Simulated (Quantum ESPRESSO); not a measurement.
# CdS (Greenockite): the gap against the share of exact exchange, part 2 of 3

How does the gap of CdS (Greenockite) depend on the share of exact exchange in a hybrid functional?

Quantum ESPRESSO 7.5; DFT PBE, scalar-relativistic, plane waves, PseudoDojo norm-conserving pseudopotentials, table sr-pbe-0.4.1-standard (the session's first sound run).

So far, gap on the ground-state mesh (eV): step 2 (ground state) 1.20.

The database entry behind the starting cell differs from later determinations by our own check (about 0.35 % long), so it need not match the best structure at ambient conditions.

## 3. Hybrid run, α = 0.01

A share α of the semilocal exchange (in the screened form, of its short-range part) is replaced by exact exchange; cell, mesh and files are the same in all hybrid runs, which are listed by α.

This step: DFT HSE-type hybrid, scalar-relativistic, plane waves, PseudoDojo norm-conserving pseudopotentials, table sr-pbe-0.4.1-standard (Quantum ESPRESSO 7.5).

Input file scf.in:

```
&CONTROL
  calculation = 'scf'
  prefix      = 'x'
  outdir      = './tmp'
  pseudo_dir  = './pseudo'
  tprnfor     = .false.
  tstress     = .false.
/
&SYSTEM
  ibrav        = 0
  nat          = 4
  ntyp         = 2
  ecutwfc      = 102.0
  input_dft    = 'hse'
  occupations  = 'fixed'
  nbnd         = 28
  nqx1         = 3
  nqx2         = 3
  nqx3         = 1
  ecutfock     = 153
  exx_fraction = 0.01
/
&ELECTRONS
  conv_thr         = 1.0d-08
  mixing_beta      = 0.7
  electron_maxstep = 100
/
ATOMIC_SPECIES
 Cd    112.4140  Cd.upf
 S      32.0600  S.upf
CELL_PARAMETERS angstrom
     4.150000000    0.000000000    0.000000000
    -2.075000000    3.594005000    0.000000000
     0.000000000    0.000000000    6.737000000
ATOMIC_POSITIONS crystal
 Cd     0.333333000   0.666667000   0.000000000
 Cd     0.666667000   0.333333000   0.500000000
 S      0.333333000   0.666667000   0.375000000
 S      0.666667000   0.333333000   0.875000000
K_POINTS automatic
 6 6 2 0 0 0
```

The run is started by

```
$ OMP_NUM_THREADS=1 mpirun -n 4 pw.x -nk 4 -in scf.in > scf.out
```

The log of the run:

```text
[banner, memory and clock lines left out]
Program PWSCF v.7.5

     IMPORTANT: XC functional enforced from input :
     Exchange-correlation= HSE
                           (   1   4  12   4   0   0   0)
     EXX-fraction              =        0.25
     Any further DFT definition will be discarded
     Please, verify this is what you really want

     EXX fraction changed:   0.01
     Message from routine setup :
     BEWARE: nonlinear core correction is not consistent with hybrid XC
     Message from routine setup:
     using ibrav=0 with symmetry is DISCOURAGED, use correct ibrav instead

     EXX: q-point mesh:     3    3    1
     EXX: setup a grid of 72 q-points centered on each k-point
     (k+q)-points:
   0.0000000   0.0000000   0.0000000         1    1
   0.0000000   0.3849002   0.0000000         5    1
  -0.0000000  -0.3849002   0.0000000         5   -1
   0.3333333   0.1924501   0.0000000         5    3
   0.3333333   0.5773503   0.0000000        13    1
   0.3333333  -0.1924501  -0.0000000         5   -4
  -0.3333333  -0.1924501   0.0000000         5   -3
  -0.3333333   0.1924501   0.0000000         5    4
  -0.3333333  -0.5773503   0.0000000        13   -1
   0.0000000   0.0000000  -0.3080006         2    1
   0.0000000   0.3849002  -0.3080006         6    1
   0.0000000  -0.3849002   0.3080006         6   -1
   0.3333333   0.1924501  -0.3080006         6    3
   0.3333333   0.5773503  -0.3080006        14    1
   0.3333333  -0.1924501   0.3080006         6   -4
  -0.3333333  -0.1924501   0.3080006         6   -3
[...]
0.1666667  -0.2886752   0.3080006        10   -4
   0.1666667   0.0962251  -0.3080006         4    3
  -0.5000000   0.0962251  -0.3080006        12   10
   0.5000000  -0.0962251   0.3080006        12  -10
  -0.5000000  -0.2886752  -0.3080006         8    3
  -0.1666667   0.2886752  -0.3080006        10    4
  -0.1666667  -0.4811253   0.3080006        12   -1
  -0.1666667  -0.0962251   0.3080006         4   -3

     G-vector sticks info

     bravais-lattice index     =            0
     lattice parameter (alat)  =       7.8424  a.u.
     unit-cell volume          =     678.0940 (a.u.)^3
     number of atoms/cell      =            4
     number of atomic types    =            2
     number of electrons       =        52.00
     number of Kohn-Sham states=           28
     kinetic-energy cutoff     =     102.0000  Ry
     charge density cutoff     =     408.0000  Ry
     cutoff for Fock operator  =     153.0000  Ry
     scf convergence threshold =      1.0E-08
     mixing beta               =       0.7000
     number of iterations used =            8  plain     mixing
     Exchange-correlation= HSE
                           (   1   4  12   4   0   0   0)
     EXX-fraction              =        0.01

     celldm(1)=   7.842363  celldm(2)=   0.000000  celldm(3)=   0.000000
     celldm(4)=   0.000000  celldm(5)=   0.000000  celldm(6)=   0.000000

     crystal axes: (cart. coord. in units of alat)
               a(1) = (   1.000000   0.000000   0.000000 )
               a(2) = (  -0.500000   0.866025   0.000000 )
               a(3) = (   0.000000   0.000000   1.623373 )

     reciprocal axes: (cart. coord. in units 2 pi/alat)
               b(1) = (  1.000000  0.577350 -0.000000 )
               b(2) = (  0.000000  1.154701  0.000000 )
               b(3) = (  0.000000 -0.000000  0.616001 )

     PseudoPot. # 1 for Cd read from file:
     ./pseudo/Cd.upf
     Pseudo is Norm-conserving + core correction, Zval = 20.0
     Using radial grid of 1368 points,  6 beta functions with:
                l(1) =   0
                l(2) =   0
                l(3) =   1
                l(4) =   1
                l(5) =   2
                l(6) =   2

     PseudoPot. # 2 for S  read from file:
     ./pseudo/S.upf
     Pseudo is Norm-conserving + core correction, Zval =  6.0
     Using radial grid of 1146 points,  6 beta functions with:
                l(1) =   0
                l(2) =   0
                l(3) =   1
                l(4) =   1
                l(5) =   2
                l(6) =   2

     atomic species   valence    mass     pseudopotential
     Cd               20.00   112.41400     Cd( 1.00)
     S                 6.00    32.06000     S ( 1.00)

     12 Sym. Ops. (no inversion) found ( 6 have fractional translation)

   Cartesian axes

     site n.     atom                  positions (alat units)
         1        Cd     tau(   1) = (  -0.0000005   0.5773505   0.0000000  )
         2        Cd     tau(   2) = (   0.5000005   0.2886748   0.8116867  )
         3        S      tau(   3) = (  -0.0000005   0.5773505   0.6087651  )
         4        S      tau(   4) = (   0.5000005   0.2886748   1.4204518  )

     number of k points=    14
                       cart. coord. in units 2pi/alat
        k(    1) = (   0.0000000   0.0000000   0.0000000), wk =   0.0277778
        k(    2) = (   0.0000000   0.0000000  -0.3080006), wk =   0.0277778
        k(    3) = (   0.0000000   0.1924501   0.0000000), wk =   0.1666667
        k(    4) = (   0.0000000   0.1924501  -0.3080006), wk =   0.1666667
        k(    5) = (   0.0000000   0.3849002   0.0000000), wk =   0.1666667
        k(    6) = (   0.0000000   0.3849002  -0.3080006), wk =   0.1666667
        k(    7) = (   0.0000000  -0.5773503   0.0000000), wk =   0.0833333
        k(    8) = (   0.0000000  -0.5773503  -0.3080006), wk =   0.0833333
        k(    9) = (   0.1666667   0.2886752   0.0000000), wk =   0.1666667
        k(   10) = (   0.1666667   0.2886752  -0.3080006), wk =   0.1666667
        k(   11) = (   0.1666667   0.4811253   0.0000000), wk =   0.3333333
        k(   12) = (   0.1666667   0.4811253  -0.3080006), wk =   0.3333333
        k(   13) = (   0.3333333   0.5773503   0.0000000), wk =   0.0555556
        k(   14) = (   0.3333333   0.5773503  -0.3080006), wk =   0.0555556

     Dense  grid:    94419 G-vectors     FFT dimensions: (  54,  54,  90)

     EXX: ACE will be initialized later

     Initial potential from superposition of free atoms

     starting charge      51.9994, renormalised to      52.0000
     Starting wfcs are   28 randomized atomic wfcs

     per-process dynamical memory:    82.8 Mb

     Self-consistent Calculation

     iteration #  1     ecut=   102.00 Ry     beta= 0.70
     Davidson diagonalization with overlap
     ethr =  1.00E-02,  avg # of iterations =  3.8

     Threshold (ethr) on eigenvalues was too large:
     Diagonalizing with lowered threshold

     Davidson diagonalization with overlap
     ethr =  5.01E-04,  avg # of iterations =  3.0

     total energy              =    -745.56253521 Ry
[...]
k = 0.0000 0.3849-0.3080 ( 11776 PWs)   bands (ev):

   -94.5269 -94.5269 -55.5918 -55.5918 -55.5915 -55.5915 -55.5905 -55.5905
[...]
5.6993   5.6993  10.5059  10.5060

          k = 0.0000-0.5774 0.0000 ( 11830 PWs)   bands (ev):

[...]
5.5237   6.0764  10.5055  10.6899

          k = 0.0000-0.5774-0.3080 ( 11768 PWs)   bands (ev):

[...]
5.4950   5.4951  10.2829  10.2829

          k = 0.1667 0.2887 0.0000 ( 11805 PWs)   bands (ev):

[...]
6.1525   6.1937  10.1893  11.3150

          k = 0.1667 0.2887-0.3080 ( 11814 PWs)   bands (ev):

[...]
5.6346   5.6346  10.9344  10.9345

          k = 0.1667 0.4811 0.0000 ( 11807 PWs)   bands (ev):

[...]
5.5638   5.6901  11.0236  11.5122

          k = 0.1667 0.4811-0.3080 ( 11770 PWs)   bands (ev):

[...]
5.6287   5.6288  10.8534  10.8534

          k = 0.3333 0.5774 0.0000 ( 11790 PWs)   bands (ev):

[...]
4.9780   5.2131  11.4595  11.8708

          k = 0.3333 0.5774-0.3080 ( 11790 PWs)   bands (ev):

[...]
5.7014   5.7015  11.1905  11.1905

     highest occupied, lowest unoccupied level (ev):     6.8007    7.9970

!    total energy              =    -745.67058825 Ry
     estimated scf accuracy    <          4.8E-09 Ry

     convergence has been achieved in   8 iterations

     Using ACE for calculation of exact exchange

     EXX grid:    21687 G-vectors     FFT dimensions: (  32,  32,  54)
     ACE projected onto    28 (nbndproj) and applied to    28 (nbnd) bands

     EXX: now go back to refine exchange calculation

     per-process dynamical memory:  1899.2 Mb

     Self-consistent Calculation

     iteration #  1     ecut=   102.00 Ry     beta= 0.70
     Davidson diagonalization with overlap
     ethr =  1.69E-10,  avg # of iterations =  8.4

     total energy              =    -745.31337609 Ry
     estimated scf accuracy    <       0.00000691 Ry

     iteration #  2     ecut=   102.00 Ry     beta= 0.70
     Davidson diagonalization with overlap
     ethr =  1.33E-08,  avg # of iterations =  2.0

     total energy              =    -745.31337689 Ry
     estimated scf accuracy    <       0.00000152 Ry

     iteration #  3     ecut=   102.00 Ry     beta= 0.70
     Davidson diagonalization with overlap
     ethr =  2.93E-09,  avg # of iterations =  2.0

     total energy              =    -745.31337726 Ry
     estimated scf accuracy    <       0.00000018 Ry

     iteration #  4     ecut=   102.00 Ry     beta= 0.70
     Davidson diagonalization with overlap
     ethr =  3.46E-10,  avg # of iterations =  2.0

     End of self-consistent calculation

          k = 0.0000 0.0000 0.0000 ( 11765 PWs)   bands (ev):

[...]
6.7773   6.7774   8.0152   9.6123

          k = 0.0000 0.0000-0.3080 ( 11860 PWs)   bands (ev):

[...]
6.3847   6.3847   9.6628   9.6629

          k = 0.0000 0.1925 0.0000 ( 11796 PWs)   bands (ev):

[...]
k = 0.0000 0.1925-0.3080 ( 11798 PWs)   bands (ev):

[...]
k = 0.0000 0.3849 0.0000 ( 11780 PWs)   bands (ev):

[...]
k = 0.0000 0.3849-0.3080 ( 11776 PWs)   bands (ev):

[...]
k = 0.0000-0.5774 0.0000 ( 11830 PWs)   bands (ev):

[...]
k = 0.0000-0.5774-0.3080 ( 11768 PWs)   bands (ev):

[...]
k = 0.1667 0.2887 0.0000 ( 11805 PWs)   bands (ev):

[...]
k = 0.1667 0.2887-0.3080 ( 11814 PWs)   bands (ev):

[...]
k = 0.1667 0.4811 0.0000 ( 11807 PWs)   bands (ev):

[...]
k = 0.1667 0.4811-0.3080 ( 11770 PWs)   bands (ev):

[...]
k = 0.3333 0.5774 0.0000 ( 11790 PWs)   bands (ev):

[...]
k = 0.3333 0.5774-0.3080 ( 11790 PWs)   bands (ev):

[...]
highest occupied, lowest unoccupied level (ev):     6.7774    8.0152

!    total energy              =    -745.31337729 Ry
     estimated scf accuracy    <          4.2E-09 Ry

     convergence has been achieved in   4 iterations

     Using ACE for calculation of exact exchange
     ACE projected onto    28 (nbndproj) and applied to    28 (nbnd) bands

     total energy              =    -745.31337742 Ry
     Harris-Foulkes estimate   =    -745.31337743 Ry
     est. exchange err (dexx)  =       0.00000014 Ry
     - averaged Fock potential =       1.19654854 Ry
     + Fock energy (ACE)       =      -0.59829773 Ry

     EXX: now go back to refine exchange calculation

     per-process dynamical memory:  1880.7 Mb

     Self-consistent Calculation

     iteration #  1     ecut=   102.00 Ry     beta= 0.70
     Davidson diagonalization with overlap
     ethr =  3.46E-10,  avg # of iterations =  1.6

     Threshold (ethr) on eigenvalues was too large:
     Diagonalizing with lowered threshold

     Davidson diagonalization with overlap
     ethr =  9.43E-12,  avg # of iterations =  2.4

     End of self-consistent calculation

          k = 0.0000 0.0000 0.0000 ( 11765 PWs)   bands (ev):

[...]
k = 0.0000 0.0000-0.3080 ( 11860 PWs)   bands (ev):

[...]
k = 0.0000 0.1925 0.0000 ( 11796 PWs)   bands (ev):

[...]
k = 0.0000 0.1925-0.3080 ( 11798 PWs)   bands (ev):

[...]
k = 0.0000 0.3849 0.0000 ( 11780 PWs)   bands (ev):

[...]
k = 0.0000 0.3849-0.3080 ( 11776 PWs)   bands (ev):

[...]
k = 0.0000-0.5774 0.0000 ( 11830 PWs)   bands (ev):

[...]
5.4948   6.0499  10.5274  10.7067

          k = 0.0000-0.5774-0.3080 ( 11768 PWs)   bands (ev):

[...]
5.4662   5.4662  10.3003  10.3004

          k = 0.1667 0.2887 0.0000 ( 11805 PWs)   bands (ev):

[...]
6.1290   6.1667  10.2092  11.3383

          k = 0.1667 0.2887-0.3080 ( 11814 PWs)   bands (ev):

[...]
5.6082   5.6082  10.9562  10.9562

          k = 0.1667 0.4811 0.0000 ( 11807 PWs)   bands (ev):

[...]
5.5354   5.6637  11.0474  11.5334

          k = 0.1667 0.4811-0.3080 ( 11770 PWs)   bands (ev):

[...]
-5.0729  -5.0728  -0.7772  -0.7772  -0.7247  -0.7247  -0.5561  -0.5560
    -0.4553  -0.4553  -0.0768  -0.0767   2.8940   2.8940   4.9339   4.9339
     5.6005   5.6005  10.8733  10.8733

          k = 0.3333 0.5774 0.0000 ( 11790 PWs)   bands (ev):

   -94.7400 -94.7399 -55.7583 -55.7583 -55.7583 -55.7582 -55.7570 -55.7569
    -5.0516  -5.0515  -0.8606  -0.6930  -0.6929  -0.6198  -0.5296  -0.5296
    -0.5008  -0.4435   0.0416   0.0416   3.1385   3.1385   3.7327   4.9471
     4.9471   5.1841  11.4720  11.8988

          k = 0.3333 0.5774-0.3080 ( 11790 PWs)   bands (ev):

   -94.7400 -94.7400 -55.7583 -55.7583 -55.7583 -55.7582 -55.7571 -55.7571
    -5.0408  -5.0407  -0.7480  -0.7480  -0.7252  -0.7252  -0.5118  -0.5118
    -0.5004  -0.5003   0.0586   0.0586   2.8071   2.8072   4.3965   4.3965
     5.6734   5.6734  11.2131  11.2131

     highest occupied, lowest unoccupied level (ev):     6.7770    8.0152

!    total energy              =    -745.31337742 Ry
     estimated scf accuracy    <          5.6E-09 Ry

     convergence has been achieved in   1 iterations

     Using ACE for calculation of exact exchange
     ACE projected onto    28 (nbndproj) and applied to    28 (nbnd) bands

!!   total energy              =    -745.31337742 Ry
     Harris-Foulkes estimate   =    -745.31337743 Ry
     est. exchange err (dexx)  =          5.8E-11 Ry
     - averaged Fock potential =       1.19659733 Ry
     + Fock energy (ACE)       =      -0.59829960 Ry

     EXX self-consistency reached

     XML data file, charge density, pseudopotentials, collected wavefunctions
```

Wall time 93 s (4 MPI ranks of Intel Xeon Platinum 8559C (Emerald Rapids), shared host); peak memory 1.9 GiB; 6.2 min of CPU time.

Numbers from this step:

| Item | Value |
| --- | --- |
| free energy | -10140.5051 eV |
| energy per atom | -2535.1263 eV |
| gap on the mesh of this run | 1.238 eV |

At α = 0.01 the gap is 1.238 eV.

## 4. Hybrid run, α = 0.05

Against step 3, at the same geometry, the exact exchange changes.

Edit scf.in of step 3 so:

```diff
@@ -20,3 +20,3 @@
   ecutfock     = 153
-  exx_fraction = 0.01
+  exx_fraction = 0.05
 /
```

The log of the run:

```text
[banner, memory and clock lines left out]
Program PWSCF v.7.5

     IMPORTANT: XC functional enforced from input :
     Exchange-correlation= HSE
                           (   1   4  12   4   0   0   0)
     EXX-fraction              =        0.25
     Any further DFT definition will be discarded
     Please, verify this is what you really want

     EXX fraction changed:   0.05
     Message from routine setup :
     BEWARE: nonlinear core correction is not consistent with hybrid XC
[...]
estimated scf accuracy    <          1.3E-09 Ry

     convergence has been achieved in   1 iterations

     Using ACE for calculation of exact exchange
     ACE projected onto    28 (nbndproj) and applied to    28 (nbnd) bands

!!   total energy              =    -743.88518346 Ry
     Harris-Foulkes estimate   =    -743.88518346 Ry
     est. exchange err (dexx)  =          2.7E-10 Ry
     - averaged Fock potential =       5.98493217 Ry
     + Fock energy (ACE)       =      -2.99246949 Ry

     EXX self-consistency reached

     XML data file, charge density, pseudopotentials, collected wavefunctions
```

It took 2.6 min on 4 MPI ranks; peak memory 1.9 GiB; 10 min of CPU time.

At α = 0.05 the gap is 1.407 eV, +169 meV from α = 0.01.

## 5. Hybrid run, α = 0.1

The geometry of step 4 again, with the exact exchange changed.

Edit scf.in of step 4 so:

```diff
@@ -20,3 +20,3 @@
   ecutfock     = 153
-  exx_fraction = 0.05
+  exx_fraction = 0.1
 /
```

The log of the run:

```text
[banner, memory and clock lines left out]
Program PWSCF v.7.5

     IMPORTANT: XC functional enforced from input :
     Exchange-correlation= HSE
                           (   1   4  12   4   0   0   0)
     EXX-fraction              =        0.25
     Any further DFT definition will be discarded
     Please, verify this is what you really want

     EXX fraction changed:   0.10
     Message from routine setup :
     BEWARE: nonlinear core correction is not consistent with hybrid XC
[...]
estimated scf accuracy    <          4.3E-09 Ry

     convergence has been achieved in   2 iterations

     Using ACE for calculation of exact exchange
     ACE projected onto    28 (nbndproj) and applied to    28 (nbnd) bands

!!   total energy              =    -742.10138815 Ry
     Harris-Foulkes estimate   =    -742.10138816 Ry
     est. exchange err (dexx)  =          5.3E-09 Ry
     - averaged Fock potential =      11.97461733 Ry
     + Fock energy (ACE)       =      -5.98732024 Ry

     EXX self-consistency reached

     XML data file, charge density, pseudopotentials, collected wavefunctions
```

The job ended after 2.4 min (4 MPI ranks; peak memory 1.9 GiB).

At α = 0.1 the gap is 1.623 eV, +216 meV from α = 0.05.

## 6. Hybrid run, α = 0.15

The geometry of step 5 again, with the exact exchange changed.

Edit scf.in of step 5 so:

```diff
@@ -20,3 +20,3 @@
   ecutfock     = 153
-  exx_fraction = 0.1
+  exx_fraction = 0.15
 /
```

The log of the run:

```text
[banner, memory and clock lines left out]
Program PWSCF v.7.5

     IMPORTANT: XC functional enforced from input :
     Exchange-correlation= HSE
                           (   1   4  12   4   0   0   0)
     EXX-fraction              =        0.25
     Any further DFT definition will be discarded
     Please, verify this is what you really want

     EXX fraction changed:   0.15
     Message from routine setup :
     BEWARE: nonlinear core correction is not consistent with hybrid XC
[...]
estimated scf accuracy    <          2.5E-09 Ry

     convergence has been achieved in   1 iterations

     Using ACE for calculation of exact exchange
     ACE projected onto    28 (nbndproj) and applied to    28 (nbnd) bands

!!   total energy              =    -740.31918003 Ry
     Harris-Foulkes estimate   =    -740.31918003 Ry
     est. exchange err (dexx)  =          3.0E-09 Ry
     - averaged Fock potential =      17.96897493 Ry
     + Fock energy (ACE)       =      -8.98450261 Ry

     EXX self-consistency reached

     XML data file, charge density, pseudopotentials, collected wavefunctions
```

Elapsed: 2.9 min, on 4 MPI ranks; peak memory 1.9 GiB; 11 min of CPU time.

At α = 0.15 the gap is 1.844 eV, +221 meV from α = 0.1.

## 7. Hybrid run, α = 0.2

Against step 6, at the same geometry, the exact exchange changes.

Edit scf.in of step 6 so:

```diff
@@ -20,3 +20,3 @@
   ecutfock     = 153
-  exx_fraction = 0.15
+  exx_fraction = 0.2
 /
```

The log of the run:

```text
[banner, memory and clock lines left out]
Program PWSCF v.7.5

     IMPORTANT: XC functional enforced from input :
     Exchange-correlation= HSE
                           (   1   4  12   4   0   0   0)
     EXX-fraction              =        0.25
     Any further DFT definition will be discarded
     Please, verify this is what you really want

     EXX fraction changed:   0.20
     Message from routine setup :
     BEWARE: nonlinear core correction is not consistent with hybrid XC
[...]
estimated scf accuracy    <          3.4E-09 Ry

     convergence has been achieved in   1 iterations

     Using ACE for calculation of exact exchange
     ACE projected onto    28 (nbndproj) and applied to    28 (nbnd) bands

!!   total energy              =    -738.53853710 Ry
     Harris-Foulkes estimate   =    -738.53853710 Ry
     est. exchange err (dexx)  =          1.8E-09 Ry
     - averaged Fock potential =      23.96781982 Ry
     + Fock energy (ACE)       =     -11.98392575 Ry

     EXX self-consistency reached

     XML data file, charge density, pseudopotentials, collected wavefunctions
```

It took 3 min on 4 MPI ranks; peak memory 1.9 GiB.

At α = 0.2 the gap is 2.069 eV, +225 meV from α = 0.15.

(Part 2 of 3 ends here.)

[Launcher and loader lines and one remark on files are left out of these logs.]

[Logs are printed without paths, hosts, clocks, repeated set-up lines and the standing remarks that a program may print on its own settings, such as how far it seeks lower states.]

[Hosts, paths, dates, database ids (printed as entryN), source tags and the programs' standing remarks are cut or masked in the printed files.]
